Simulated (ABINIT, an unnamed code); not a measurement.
# Al3GaN4 (P-43m): one GW calculation in two programs, part 2 of 2

At matched settings, how closely do two programs agree for Al3GaN4 (P-43m)?

ABINIT 10.8.3 and the unnamed code; PBEsol and many-body steps on it, plane waves. Known limits of the many-body steps: not at the basis limit; no spin-orbit coupling; coarse k mesh.

So far. Step 3 (Screening, 2×2×2 mesh, 81 bands, screening to 114.3 eV): Local fields lower ε∞ by 8 %. On a Γ-centred mesh this coarse the value itself is usually too large, while a short band sum pulls it down. Step 4 (ABINIT, norm-conserving, Godby-Needs plasmon pole): The gap on the mesh goes from 3.33 eV to 4.27 eV, a correction of +0.94 eV.

**6. ABINIT, norm-conserving, contour deformation**

This step: G0W0 on PBEsol, plane waves, norm-conserving pseudopotentials.

Contents of run.abi:

```
acell 3*1.0 Angstrom
rprim 
  4.401438530000 0.000000000000 0.000000000000
  0.000000000000 4.401438530000 0.000000000000
  0.000000000000 0.000000000000 4.401438530000
ntypat 3
znucl 13 31 7
natom 8
typat 1 1 1 2 3 3 3 3
xred 
  0.500000000000 0.500000000000 0.000000000000
  0.500000000000 0.000000000000 0.500000000000
  0.000000000000 0.500000000000 0.500000000000
  0.000000000000 0.000000000000 0.000000000000
  0.744163430000 0.744163430000 0.255836570000
  0.744163430000 0.255836570000 0.744163430000
  0.255836570000 0.744163430000 0.744163430000
  0.255836570000 0.255836570000 0.255836570000
pp_dirpath "pseudos"
pseudos "Al.upf, Ga.upf, N.upf"
ecut 45
ngkpt 2 2 2
nshiftk 1
shiftk 0 0 0
kptopt 1
chksymbreak 0
istwfk *1
occopt 1
irdwfk 1
optdriver 4
nband 81
gwcalctyp 2
ecutsigx 45
symsigma 1
nkptgw 1
kptgw 
  0.0000000000 0.0000000000 0.0000000000
bdgw 
  23 28
ecuteps 4.2
irdscr 1
indata_prefix "in"
outdata_prefix "out"
tmpdata_prefix "tmp"
```

The run is started by

```console
$ OMP_NUM_THREADS=1 mpirun -n 4 abinit run.abi > log
```

Numbers of over 12 decimals in the logs are rounded to 6 here.

The log of the run:

```text
.Version 10.8.3 of ABINIT. v10.8.2 released Aug 2026.

 Symmetries : space group P-4 3 m (#215); Bravais cP (primitive cubic)
[... echo of the input left out ...]
== DATASET  1 ==================================================================
-   mpi_nproc: 4, omp_nthreads: 1 (-1 if OMP is not activated)

--- !DatasetInfo
iteration_state: {dtset: 1, }
dimensions: {natom: 8, nkpt: 4, mband: 81, nsppol: 1, nspinor: 1, nspden: 1, mpw: 8340, }
cutoff_energies: {ecut:  45.0, pawecutdg:  -1.0, }
electrons: {nelect:   5.00000000E+01, charge:   0.00000000E+00, occopt:   1.00000000E+00, tsmear:   1.00000000E-02, }

 SIGMA: Calculation of the GW corrections

 Based on a program developped by R.W. Godby, V. Olevano, G. Onida, and L. Reining.
 Incorporated in ABINIT by V. Olevano, G.-M. Rignanese, and M. Torrent.
.Using double precision arithmetic ; gwpc =  8

[... cell and pseudopotentials left out ...]
--------------------------------------------------------------------------------

 ==== K-mesh for the wavefunctions ====
 Number of points in the irreducible wedge :     4
[... list of points left out ...]
 Together with 24 symmetry operations and time-reversal symmetry
 yields     8 points in the full Brillouin Zone.

 ==== Q-mesh for screening function ====
 Number of points in the irreducible wedge :     4
[... list of points left out ...]
 Together with 24 symmetry operations and time-reversal symmetry
 yields     8 points in the full Brillouin Zone.

 vcoul_init : cutoff-mode = AUXILIARY_FUNCTION
 q-points for optical limit:   1
     1)      0.000010    0.000020    0.000030
 setmesh: FFT mesh size selected  =    54x   54x   54
          total number of points  =       157464

 Number of electrons calculated from density =   50.0000; Expected =   50.0000
[...]
number of symmetry operations                      24
 number of k-points in BZ                            8
 number of q-points in BZ                            8
 number of frequencies for dSigma/dE                 9
 frequency step for dSigma/dE [eV]                0.25
 number of omega for Sigma on real axis              0
 max omega for Sigma on real axis  [eV]           0.00
 zcut for avoiding poles [eV]                     0.10

 EPSILON^-1 parameters (SCR file):
 dimension of the eps^-1 matrix on file            251
 dimension of the eps^-1 matrix used               251
 number of plane-waves for wavefunctions          8289
 number of bands                                    81
 number of q-points in IBZ                           4
 number of frequencies                              24
 number of real frequencies                         16
 number of imag frequencies                          8

 matrix elements of self-energy operator (all in [eV])

 Perturbative Calculation

--- !SelfEnergy_ee
iteration_state: {dtset: 1, }
kpoint     : [   0.000,    0.000,    0.000, ]
spin       : 1
KS_gap     :    3.332
QP_gap     :    4.279
Delta_QP_KS:    0.946
data: !SigmaeeData |
     Band     E0 <VxcDFT>   SigX SigC(E0)      Z dSigC/dE  Sig(E)    E-E0       E
       23   5.951 -17.109 -20.836   3.739   0.767  -0.303 -17.100   0.009   5.959
       23   0.000   0.000   0.000   0.000   0.000   0.000   0.000   0.000   0.000
       24   5.951 -17.109 -20.836   3.739   0.767  -0.303 -17.100   0.009   5.959
[...]
28   9.283 -10.415  -5.888  -3.350   0.811  -0.233  -9.461   0.955  10.238
       28   0.000   0.000   0.000  -0.000   0.000   0.000  -0.000  -0.000  -0.000

== END DATASET(S) ==============================================================
================================================================================

 -outvars: echo values of variables after computation  --------
           etotal      0.0000000000E+00
            nband          81
             nkpt           4
          spgroup         215
 [... the other variables as echoed above ...]

 Calculation completed.
```

Numbers from this step:

| Item | Value |
| --- | --- |
| G0W0 gap on the points computed | 4.279 eV |
| starting gap on the mesh | 3.332 eV |
| k of the valence top | 0, 0, 0 |
| k of the conduction bottom | 0, 0, 0 |
| Z at the valence top | 0.767 |
| Z at the conduction bottom | 0.811 |
| least direct G0W0 gap on the computed points | 4.279 eV |

Against G0W0 in ABINIT (2×2×2 mesh, 81 bands, screening to 114.3 eV, Godby-Needs plasmon pole), the gap moves by +0.006 eV.

**7. The unnamed code, norm-conserving, Godby-Needs plasmon pole**

This step: unnamed code; G0W0 on PBEsol, plane waves, norm-conserving pseudopotentials.

G0W0 replaces the xc potential by the self-energy, built once from these orbitals. Only a window of levels is corrected, while the sums run over the empty bands that the input names.

Contents of input.yaml:

```yaml
crystal:
  lattice:
    - [4.40143853, 0.0, 0.0]
    - [0.0, 4.40143853, 0.0]
    - [0.0, 0.0, 4.40143853]
  atoms:
    - { symbol: Al, position: [0.5, 0.5, 0.0] }
    - { symbol: Al, position: [0.5, 0.0, 0.5] }
    - { symbol: Al, position: [0.0, 0.5, 0.5] }
    - { symbol: Ga, position: [0.0, 0.0, 0.0] }
    - { symbol: "N", position: [0.74416343, 0.74416343, 0.25583657] }
    - { symbol: "N", position: [0.74416343, 0.25583657, 0.74416343] }
    - { symbol: "N", position: [0.25583657, 0.74416343, 0.74416343] }
    - { symbol: "N", position: [0.25583657, 0.25583657, 0.25583657] }
kpoints:
  mp_grid: { grid: [2, 2, 2] }
hamiltonian:
  xc: pbesol
  pseudopotentials: { kind: nc, accuracy: stringent }
scf:
  occupations: { method: fixed }
gw:
  n_empty_bands: 56
  ecut_chi: 114.29
  qp_bands: [v2, c2]
  qp_kpoints: [[0.0, 0.0, 0.0]]
  screening: { model: godby_needs }
  pair_densities: pseudo
  plasmon_pole_fit_frequency: 28.4348
basis:
  ecutwfc: 1224.51
```

The run is started by

```console
$ dft run input.yaml --threads 4 --pin off --max-ram 7372MiB --backend cpu --events-out ev --progress --plain --runs-dir out
```

The log of the run:

```text
Warning: basis.ecutwfc = 1224.51 eV is below the records' recommended 1551.049016 eV, and the density's cutoff is lower with it unless basis.ecutrho_ratio is high enough to keep the records' density cutoff: compare with a run at a higher cutoff
Engine: dft, aarch64-unknown-linux-gnu
Pseudopotentials: kind: nc
Pseudopotential: Al, nc, valence charge 3, recommended cutoff 544.227725 eV (normal), Al.nc.paw (PseudoDojo's, or run here from an input of PseudoDojo's; its table is named by hamiltonian.pseudopotentials.accuracy)
Pseudopotential: Ga, nc, valence charge 21, recommended cutoff 1551.049016 eV (normal), Ga.nc.paw (PseudoDojo's, or run here from an input of PseudoDojo's; its table is named by hamiltonian.pseudopotentials.accuracy)
Pseudopotential: N, nc, valence charge 5, recommended cutoff 1142.878222 eV (normal), N.nc.paw (PseudoDojo's, or run here from an input of PseudoDojo's; its table is named by hamiltonian.pseudopotentials.accuracy)
Functional definition: PBEsol
  exchange = pbesol_x
  correlation = pbesol_c
Crystal: 8 atoms, lattice volume = 85.268 Å³
Basis set: ecut = 1224.51 eV, 8289 PW (Γ)
Bands: 33, of which v1, the nominal top of the filled ones, is band 25 counted from 1 (24 counted from 0)
Symmetry: 24 space group operations
Space group: P-43m (ITA 215), of the structure as read, at distance tolerance 4.4e-5 Å
k-points: 4 of 8
Non-local potential: Al, projectors of the file, l = 0: 2, l = 1: 2, l = 2: 2
Non-local potential: Ga, projectors of the file, l = 0: 2, l = 1: 2, l = 2: 2
Non-local potential: N, projectors of the file, l = 0: 2, l = 1: 2
Initial density: superposition of atomic densities (chi_scale 0.1, normalization cell, long waves kept (reshape's long-wave potential 0.08 eV rms))
Initial wavefunctions: pseudopotential atomic-orbital guess
Functional: x = pbesol(κ = 0.804, μ = 0.123457), c = pbesol(β = 0.046)
SCF iter   1: F=—  HF=-8076.171609 eV  |F-HF|=—  |Δ(HF+E_count)|=         —  Δρ=1.36e-1  dr2=1.53e1  ethr=3.10e-3  ⟨swp⟩=5.5  Hψ=518  notcnv=0  defer=20
preconditioner: auto → Resta (q_TF=auto, 2.496 Å⁻¹)  ε∞=3.6  [insulator: Δε(μ)=4.358 eV  Ē_g=16.276 eV  n_scr=26 (ndim 8)  ℏωp=26.1 eV  f_vac=0.000  ε∞_Penn≈3.6]
SCF iter   2: F=—  HF=-8071.574436 eV  |F-HF|=—  |Δ(HF+E_count)|=    4.60e0  Δρ=4.20e-2  dr2=1.17e0  ethr=3.10e-3  ⟨swp⟩=3.2  Hψ=294  notcnv=0  defer=18
SCF iter   3: F=—  HF=-8071.301969 eV  |F-HF|=—  |Δ(HF+E_count)|=   2.72e-1  Δρ=1.97e-2  dr2=2.13e-1  ethr=2.34e-3  ⟨swp⟩=2.8  Hψ=200  notcnv=0  defer=19
SCF iter   4: F=—  HF=-8071.267945 eV  |F-HF|=—  |Δ(HF+E_count)|=   3.40e-2  Δρ=4.95e-3  dr2=7.42e-3  ethr=4.25e-4  ⟨swp⟩=3.0  Hψ=225  notcnv=0  defer=20
SCF iter   5: F=—  HF=-8071.266832 eV  |F-HF|=—  |Δ(HF+E_count)|=   1.11e-3  Δρ=9.91e-4  dr2=5.14e-4  ethr=1.48e-5  ⟨swp⟩=2.5  Hψ=231  notcnv=0  defer=20
SCF iter   6: F=—  HF=-8071.267038 eV  |F-HF|=—  |Δ(HF+E_count)|=   2.06e-4  Δρ=1.64e-4  dr2=1.79e-5  ethr=1.03e-6  ⟨swp⟩=2.2  Hψ=191  notcnv=0  defer=20
SCF iter   7: F=—  HF=-8071.267047 eV  |F-HF|=—  |Δ(HF+E_count)|=   9.44e-6  Δρ=2.77e-5  dr2=3.37e-7  ethr=3.58e-8  ⟨swp⟩=2.0  Hψ=183  notcnv=0  defer=15
SCF iter   8: F=-8071.267047 eV  HF=-8071.267047 eV  |F-HF|=1.24e-9  |Δ(HF+E_count)|=   4.32e-8  Δρ=3.86e-6  dr2=4.43e-9  ethr=2.00e-10  ⟨swp⟩=16.0  Hψ=688  notcnv=0
SCF 1 converged in 8 iterations: F = -8071.267047 eV  dr2 = 4.43e-9
NSCF: frozen V_eff on 4 k-points
G₀W₀ screening: q 1/4
[... further progress lines ...]
SCF converged after 8 iterations
Free energy (F): -8071.267047 eV
Harris-Foulkes:  -8071.267047 eV  (|F-HF|=1.24e-9)
Internal energy: -8071.267047 eV  (E = F + TS)
E sigma→0 (E₀):  -8071.267047 eV
Fermi energy:    8.102333 eV
--- Per-component energies (eV) ---
  E_band       = -726.579398
  E_kinetic    = 4137.241022
  E_local      = -9326.740959  (includes V_loc(G=0)·N_el)
  E_nonlocal   = -1694.119002
  E_hartree    = 3703.835253
  E_xc         = -1117.802629
  E_vxc        = -1250.633547  (∫ρ·V_xc dr)
  E_ewald      = -3773.680730
  E_smearing   = -0.000000  (= −TS)
  E_closure    = -0.000000  (closes the sum)
  Σ components = -8071.267047   (vs F -8071.267047, Δ=0.00e0)
--- Band table (eV) ---
  k-point 0: bands = [... 21 lower, 6.1109, 8.1023, 8.1023, 8.1023, 11.4089, 11.4089, 11.4089, 11.5428, ... 4 higher]
  k-point 1: bands = [... 21 lower, 6.8874, 6.8874, 7.1539, 7.1539, 13.6283, 13.6820, 14.1514, 14.1514, ... 4 higher]
  k-point 2: bands = [... 21 lower, 7.2615, 7.5556, 7.5676, 7.5676, 15.3516, 15.5679, 15.5679, 15.8087, ... 4 higher]
  k-point 3: bands = [... 21 lower, 7.5021, 7.7254, 7.7254, 7.7254, 13.5563, 15.0296, 15.0296, 15.0296, ... 4 higher]
--- G₀W₀: ω_p = 28.4348 eV, 8 q-points, 56 empty bands' worth ---
  eigenvalues of the whole cell's RPA ε∞ on this k-mesh (on a slab, of 1 + 4πα/V) = 5.8636, 5.8636, 5.8636; static W/v taken at q = 0 is 0.170545
  GN-PPA: 53136/434825 pairs with Re ω̃² < 0 across q-mesh
    ik  band        ε_KS         Σx   Σc(E_QP)       V_xc       Z   E_QP_lin       E_QP  E_QP is
     0    24      8.1023   -21.2856     3.9953   -17.0949  0.7887     7.9067     7.9070  root
     0    25      8.1023   -21.2856     3.9953   -17.0949  0.7887     7.9067     7.9070  root
     0    26     11.4089    -5.9094    -3.7306   -10.4240  0.8295    12.1961    12.1928  root
     0    27     11.4089    -5.9094    -3.7306   -10.4240  0.8295    12.1961    12.1928  root
```

The job ended after 3.2 s (4 threads; peak memory 0.62 GiB).

Numbers from this step:

| Property | Result |
| --- | --- |
| G0W0 gap on the points computed | 4.286 eV |
| starting gap on the mesh | 3.307 eV |
| Z at the valence top | 0.7887 |
| Z at the conduction bottom | 0.8295 |
| k of the valence top | 0, 0, 0 |
| k of the conduction bottom | 0, 0, 0 |
| gap by the linearised equation | 4.289 eV |

Against G0W0 in ABINIT (2×2×2 mesh, 81 bands, screening to 114.3 eV, Godby-Needs plasmon pole), the gap moves by +0.013 eV.

**8. The unnamed code, PAW, contour deformation**

This step: G0W0 on PBEsol, plane waves, PAW.

Edit input.yaml of step 7 so:

```diff
@@ -18,3 +18,2 @@
   xc: pbesol
-  pseudopotentials: { kind: nc, accuracy: stringent }
 scf:
@@ -26,6 +25,2 @@
   qp_kpoints: [[0.0, 0.0, 0.0]]
-  screening: { model: godby_needs }
-  pair_densities: pseudo
-  plasmon_pole_fit_frequency: 28.4348
-basis:
-  ecutwfc: 1224.51
+  screening: { model: contour_deformation }
```

The log of the run:

```text
[...]
Crystal: 8 atoms, lattice volume = 85.268 Å³
Basis set: ecut = 420 eV, 1743 PW (Γ)
Bands: 29, of which v1, the nominal top of the filled ones, is band 21 counted from 1 (20 counted from 0)
Symmetry: 24 space group operations
[...]
k-points: 4 of 8
[...]
SCF iter   1: F=—  HF=-6840.441238 eV  |F-HF|=—  |Δ(HF+E_count)|=         —  Δρ=8.98e-3  dr2=6.76e-2  ethr=1.77e-3  ⟨swp⟩=4.8  Hψ=459  notcnv=0  defer=20
[...]
SCF iter   6: F=-6840.421554 eV  HF=-6840.421554 eV  |F-HF|=3.28e-9  |Δ(HF+E_count)|=   1.63e-6  Δρ=7.79e-6  dr2=2.80e-8  ethr=2.38e-10  ⟨swp⟩=9.5  Hψ=566  notcnv=0
SCF 1 converged in 6 iterations: F = -6840.421554 eV  dr2 = 2.80e-8
[...]
NSCF: frozen V_eff on 4 k-points
G₀W₀ screening: q 1/4
[... further progress lines ...]
SCF converged after 6 iterations
Free energy (F): -6840.421554 eV
[...]
Internal energy: -6840.421554 eV  (E = F + TS)
E sigma→0 (E₀):  -6840.421554 eV
Fermi energy:    7.574645 eV
[...]
--- Band table (eV) ---
  k-point 0: bands = [... 17 lower, 5.5883, 7.5746, 7.5746, 7.5746, 10.8819, 10.8819, 10.8819, 11.0072, ... 4 higher]
  k-point 1: bands = [... 17 lower, 6.3598, 6.3598, 6.6326, 6.6326, 13.0969, 13.1598, 13.6210, 13.6210, ... 4 higher]
  k-point 2: bands = [... 17 lower, 6.7337, 7.0284, 7.0447, 7.0447, 14.8283, 15.0383, 15.0383, 15.2782, ... 4 higher]
  k-point 3: bands = [... 17 lower, 6.9744, 7.2035, 7.2035, 7.2035, 13.0198, 14.4950, 14.4950, 14.4950, ... 4 higher]
--- G₀W₀: contour deformation, 5 samples at zero and on the imaginary axis and 0 off it, 8 q-points, 56 empty bands' worth ---
[...]
0    20      7.5746   -22.0906     3.9501   -17.9820  0.7689     7.4158     7.4162  root
     0    21      7.5746   -22.0906     3.9501   -17.9820  0.7689     7.4158     7.4162  root
     0    22     10.8819    -6.8584    -3.7263   -11.4505  0.8124    11.7569    11.7478  root
     0    23     10.8819    -6.8584    -3.7263   -11.4505  0.8124    11.7569    11.7478  root
```

Elapsed: 1.1 s, on 4 threads; peak memory 0.36 GiB; 3.4 s of CPU time.

This step gave:

* G0W0 gap on the points computed: 4.332 eV
* starting gap on the mesh: 3.307 eV
* Z at the valence top: 0.7689
* Z at the conduction bottom: 0.8124
* k of the valence top: 0, 0, 0
* k of the conduction bottom: 0, 0, 0
* gap by the linearised equation: 4.341 eV

Against G0W0 in ABINIT (2×2×2 mesh, 81 bands, screening to 114.3 eV, contour deformation), the gap moves by +0.053 eV.

**9. The unnamed code, norm-conserving, contour deformation**

This step: G0W0 on PBEsol, plane waves, norm-conserving pseudopotentials.

Edit input.yaml of step 8 so:

```diff
@@ -18,2 +18,3 @@
   xc: pbesol
+  pseudopotentials: { kind: nc, accuracy: stringent }
 scf:
@@ -26 +27,4 @@
   screening: { model: contour_deformation }
+  pair_densities: pseudo
+basis:
+  ecutwfc: 1224.51
```

The log of the run:

```text
[...]
Crystal: 8 atoms, lattice volume = 85.268 Å³
Basis set: ecut = 1224.51 eV, 8289 PW (Γ)
Bands: 33, of which v1, the nominal top of the filled ones, is band 25 counted from 1 (24 counted from 0)
Symmetry: 24 space group operations
[...]
k-points: 4 of 8
[...]
k-point 3: bands = [... 21 lower, 7.5021, 7.7254, 7.7254, 7.7254, 13.5563, 15.0296, 15.0296, 15.0296, ... 4 higher]
[...]
0    24      8.1023   -21.2856     3.9851   -17.0949  0.7688     7.8962     7.8967  root
     0    25      8.1023   -21.2856     3.9851   -17.0949  0.7688     7.8962     7.8967  root
     0    26     11.4089    -5.9094    -3.7300   -10.4240  0.8119    12.2009    12.1935  root
     0    27     11.4089    -5.9094    -3.7300   -10.4240  0.8119    12.2009    12.1935  root
[key lines of the parts left out:]
SCF converged after 8 iterations
Free energy (F): -8071.267047 eV
Fermi energy:    8.102333 eV
```

The job ended after 3.2 s (4 threads; peak memory 0.62 GiB).

Numbers from this step:

```yaml
g0w0_gap_on_the_points_computed: 4.297 eV
starting_gap_on_the_mesh: 3.307 eV
k_of_the_valence_top: 0, 0, 0
k_of_the_conduction_bottom: 0, 0, 0
gap_by_the_linearised_equation: 4.305 eV
```

Against G0W0 in ABINIT (2×2×2 mesh, 81 bands, screening to 114.3 eV, contour deformation), the gap moves by +0.018 eV.

**10. The runs together**

Times are wall times on the hardware named with each run, good to a factor of about two. A run's time includes the screening step that it read.

| run | mesh | bands | screening cutoff (eV) | DFT gap (eV) | gap on the mesh (eV) | direct (eV) | ε∞ used | time |
| --- | --- | --- | --- | --- | --- | --- | --- | --- |
| ABINIT, norm-conserving, Godby-Needs plasmon pole | 2×2×2 | 81 | 114.3 | 3.332 | 4.273 | 4.273 | 5.73 | - |
| ABINIT, norm-conserving, contour deformation | 2×2×2 | 81 | 114.3 | 3.332 | 4.279 | 4.279 | 5.82 | - |
| unnamed code, norm-conserving, Godby-Needs plasmon pole | 2×2×2 | 81 | 114.29 | 3.307 | 4.286 | - | 5.86 | 3.2 s |
| unnamed code, PAW, contour deformation | 2×2×2 | 77 | 114.29 | 3.307 | 4.332 | - | 5.91 | 1.1 s |
| unnamed code, norm-conserving, contour deformation | 2×2×2 | 81 | 114.29 | 3.307 | 4.297 | - | 5.86 | 3.2 s |

**11. What came out**

```json
{
 "ABINIT, norm-conserving, Godby-Needs plasmon pole": "4.273 eV",
 "ABINIT, norm-conserving, contour deformation": "4.279 eV",
 "unnamed code, norm-conserving, Godby-Needs plasmon pole": "4.286 eV",
 "unnamed code, PAW, contour deformation": "4.332 eV",
 "unnamed code, norm-conserving, contour deformation": "4.297 eV",
 "known limits": "not at the basis limit; no spin-orbit coupling; coarse k mesh"
}
```

unnamed code, norm-conserving, Godby-Needs plasmon pole lies +0.013 eV from ABINIT, norm-conserving, Godby-Needs plasmon pole; the starts differ by −0.025 eV and the shifts by +0.038 eV. The unnamed code, PAW, contour deformation lies +0.053 eV from ABINIT, norm-conserving, contour deformation; the starts differ by −0.025 eV and the shifts by +0.077 eV. The unnamed code solves the quasiparticle equation for its root while ABINIT linearises it; linearised, the unnamed code gives 4.341 eV, +0.062 eV from ABINIT. The unnamed code, norm-conserving, contour deformation lies +0.018 eV from ABINIT, norm-conserving, contour deformation; the starts differ by −0.025 eV and the shifts by +0.043 eV. The unnamed code solves the quasiparticle equation for its root while ABINIT linearises it; linearised, the unnamed code gives 4.305 eV, +0.026 eV from ABINIT. Rows with PAW differ in potentials and in the treatment of core-valence exchange; only pairs with norm-conserving files and the same frequency model test the programs themselves. The unnamed code builds its density on the GW mesh itself and its time holds the whole chain; ABINIT read a density from a denser mesh. Bands and cutoff are finite, so the gap is not at the basis limit. The miss can reach some tenths of an eV and take either sign; the mesh is an error of its own. In the G0W0 runs levels were corrected at 1 k point alone, so a gap called «on the mesh» is the least over those, and an edge elsewhere would be missed. Mesh or cutoff lie under what a gap needs, so these runs test behaviour and cost; their gaps are not to be quoted. The 2×2×2 mesh is coarse for this cell (its supercell is 9 Å along the shortest edge). The RPA ε∞ on it, from the PBEsol start, is 5.86; such meshes misread the long-range screening, most where the gap is narrow. The many-body steps are scalar-relativistic: spin-orbit coupling is not in them.

[Paths, hosts, dates, memory and timing lines, banners, echoed tables and standing remarks are left out of the program output.]

[Logs are printed without paths, hosts, clocks, repeated set-up lines and the standing remarks that a program may print on its own settings, such as how far it seeks lower states.]

[Runs of the session that timed out or met a known fault of the program may be left out.]

[Hosts, paths, dates, database ids (printed as entryN), source tags and the programs' standing remarks are cut or masked in the printed files.]

[G0W0 gaps are taken among the corrected bands and points alone; a level outside them can change the order at an edge.]

[Where the unnamed code stands beside ABINIT at settings called matched, ABINIT's density can come from a denser mesh and the files from another edition; pairs whose starting gaps differed by over 0.03 eV were left out, so agreement reads better than it is.]
